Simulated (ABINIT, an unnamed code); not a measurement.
# Ca2Si (Fm-3m): G0W0 on several meshes in ABINIT, part 2 of 2

Wanted: mesh dependence and cost of G0W0 for Ca2Si (Fm-3m).

ABINIT 10.8.3.22 (patched build); LDA and many-body steps on it, plane waves. Known limits of the many-body steps: not at the basis limit; mesh may overstate the screening; coarse k mesh.

So far. Step 4 (2×2×2): The gap on the mesh goes from 0.51 eV to 1.10 eV, a correction of +0.59 eV. Step 5 (Empty states on the mesh, 4×4×4 mesh, 79 bands): On this mesh the gap is 0.509 eV.

## (7) 4×4×4

This step: G0W0 on LDA, plane waves, norm-conserving pseudopotentials.

File run.abi:

```
acell 3*1.0 Angstrom
rprim 
  -0.000000000000 3.585232820000 3.585232820000
  3.585232820000 -0.000000000000 3.585232820000
  3.585232820000 3.585232820000 -0.000000000000
ntypat 2
znucl 20 14
natom 3
typat 1 1 2
xred 
  0.750000000000 0.750000000000 0.750000000000
  0.250000000000 0.250000000000 0.250000000000
  0.000000000000 0.000000000000 0.000000000000
pp_dirpath "pseudos"
pseudos "Ca.upf, Si.upf"
ecut 30
ngkpt 4 4 4
nshiftk 1
shiftk 0 0 0
kptopt 1
chksymbreak 0
istwfk *1
occopt 1
irdwfk 1
optdriver 4
nband 73
gwcalctyp 0
ecutsigx 30
symsigma 1
nkptgw 2
kptgw 
  0.5000000000 0.5000000000 0.0000000000
  0.0000000000 0.0000000000 0.0000000000
bdgw 
  11 14
  10 15
ecuteps 4.2
irdscr 1
ppmodel 1
indata_prefix "in"
outdata_prefix "out"
tmpdata_prefix "tmp"
```

The run is started by

```
> abinit run.abi > log
```

Numbers of over 12 decimals in the logs are rounded to 6 here.

The log of the run:

```text
.Version 10.8.3.22 of ABINIT. v10.8.2 released Aug 2026.

 Symmetries : space group Fm -3 m (#225); Bravais cF (face-center cubic)
[... echo of the input left out ...]
== DATASET  1 ==================================================================
-   mpi_nproc: 1, omp_nthreads: -1 (-1 if OMP is not activated)

--- !DatasetInfo
iteration_state: {dtset: 1, }
dimensions: {natom: 3, nkpt: 8, mband: 73, nsppol: 1, nspinor: 1, nspden: 1, mpw: 4910, }
cutoff_energies: {ecut:  30.0, pawecutdg:  -1.0, }
electrons: {nelect:   2.40000000E+01, charge:   0.00000000E+00, occopt:   1.00000000E+00, tsmear:   1.00000000E-02, }

 SIGMA: Calculation of the GW corrections

 Based on a program developped by R.W. Godby, V. Olevano, G. Onida, and L. Reining.
 Incorporated in ABINIT by V. Olevano, G.-M. Rignanese, and M. Torrent.
.Using double precision arithmetic ; gwpc =  8

[... cell and pseudopotentials left out ...]
--------------------------------------------------------------------------------

 ==== K-mesh for the wavefunctions ====
 Number of points in the irreducible wedge :     8
[... list of points left out ...]
 Together with 48 symmetry operations and time-reversal symmetry
 yields    64 points in the full Brillouin Zone.

 ==== Q-mesh for screening function ====
 Number of points in the irreducible wedge :     8
[... list of points left out ...]
 Together with 48 symmetry operations and time-reversal symmetry
 yields    64 points in the full Brillouin Zone.

 vcoul_init : cutoff-mode = AUXILIARY_FUNCTION
 q-points for optical limit:   1
     1)      0.000010    0.000020    0.000030
 setmesh: FFT mesh size selected  =    48x   48x   48
          total number of points  =       110592

 Number of electrons calculated from density =   24.0000; Expected =   24.0000
[...]
number of omega for Sigma on real axis              0
 max omega for Sigma on real axis  [eV]           0.00
 zcut for avoiding poles [eV]                     0.10

 EPSILON^-1 parameters (SCR file):
 dimension of the eps^-1 matrix on file            259
 dimension of the eps^-1 matrix used               259
 number of plane-waves for wavefunctions          4909
 number of bands                                    73
 number of q-points in IBZ                           8
 number of frequencies                               2
 number of real frequencies                          1
 number of imag frequencies                          1

 matrix elements of self-energy operator (all in [eV])

 Perturbative Calculation

--- !SelfEnergy_ee
iteration_state: {dtset: 1, }
kpoint     : [   0.500,    0.500,    0.000, ]
spin       : 1
KS_gap     :    0.509
QP_gap     :    1.128
Delta_QP_KS:    0.619
data: !SigmaeeData |
     Band     E0 <VxcDFT>   SigX SigC(E0)      Z dSigC/dE  Sig(E)    E-E0       E
       11   3.544  -9.902 -11.445   1.182   0.736  -0.359 -10.168  -0.266   3.279
       12   3.544  -9.902 -11.445   1.182   0.736  -0.359 -10.168  -0.266   3.279
       13   4.053  -8.311  -4.628  -3.217   0.759  -0.318  -7.957   0.354   4.407
[...]
--- !SelfEnergy_ee
iteration_state: {dtset: 1, }
kpoint     : [   0.000,    0.000,    0.000, ]
spin       : 1
KS_gap     :    2.037
QP_gap     :    2.154
Delta_QP_KS:    0.117
data: !SigmaeeData |
     Band     E0 <VxcDFT>   SigX SigC(E0)      Z dSigC/dE  Sig(E)    E-E0       E
[...]
14   5.307 -11.699  -5.809  -4.293   0.742  -0.348 -10.515   1.184   6.491
       15   5.307 -11.699  -5.809  -4.293   0.742  -0.348 -10.515   1.184   6.491

== END DATASET(S) ==============================================================
================================================================================

 -outvars: echo values of variables after computation  --------
           etotal      0.0000000000E+00
            nband          73
             nkpt           8
          spgroup         225
 [... the other variables as echoed above ...]

 Calculation completed.
```

This step gave:

| Property | Result |
| --- | --- |
| G0W0 gap on the points computed | 1.128 eV |
| starting gap on the mesh | 0.5089 eV |
| k of the valence top | 0.5, 0.5, 0 |
| k of the conduction bottom | 0.5, 0.5, 0 |
| Z at the valence top | 0.736 |
| Z at the conduction bottom | 0.759 |
| least direct G0W0 gap on the computed points | 1.128 eV |

Against G0W0 in ABINIT (2×2×2 mesh, 73 bands, screening to 114.3 eV, Godby-Needs plasmon pole), the gap moves by +0.031 eV.

## (8) The runs together

```
  run   mesh  bands  screening cutoff (eV)  DFT gap (eV)  gap on the mesh (eV)  direct (eV)  ε∞ used
2×2×2  2×2×2     73                  114.3         0.509                 1.097        1.097    68.29
4×4×4  4×4×4     73                  114.3         0.509                 1.128        1.128    18.16
```

## (9) Summary of results

| Item | Value |
| --- | --- |
| 2×2×2 | 1.097 eV |
| 4×4×4 | 1.128 eV |
| known limits | not at the basis limit; mesh may overstate the screening; coarse k mesh |

4×4×4: +0.031 eV against 2×2×2. Bands and cutoff are finite, so the gap is not at the basis limit. The miss can reach some tenths of an eV and take either sign; the mesh is an error of its own. In the G0W0 runs levels were corrected at 2 k points alone, so a gap called «on the mesh» is the least over those, and an edge elsewhere would be missed. The 2×2×2 mesh is coarse for this cell, which bears on the long-range parts of exchange and screening. For the LDA start: The RPA ε∞ on this mesh reaches over 25; with a narrow direct gap a coarse mesh can overstate it, and the correction is then too small.

[Paths, hosts, dates, memory and timing lines, banners, echoed tables and standing remarks are left out of the program output.]

[Logs are printed without paths, hosts, clocks, repeated set-up lines and the standing remarks that a program may print on its own settings, such as how far it seeks lower states.]

[Runs of the session that timed out or met a known fault of the program may be left out.]

[Hosts, paths, dates, database ids (printed as entryN), source tags and the programs' standing remarks are cut or masked in the printed files.]

[G0W0 gaps are taken among the corrected bands and points alone; a level outside them can change the order at an edge.]

[Where the unnamed code stands beside ABINIT at settings called matched, ABINIT's density can come from a denser mesh and the files from another edition; pairs whose starting gaps differed by over 0.03 eV were left out, so agreement reads better than it is.]
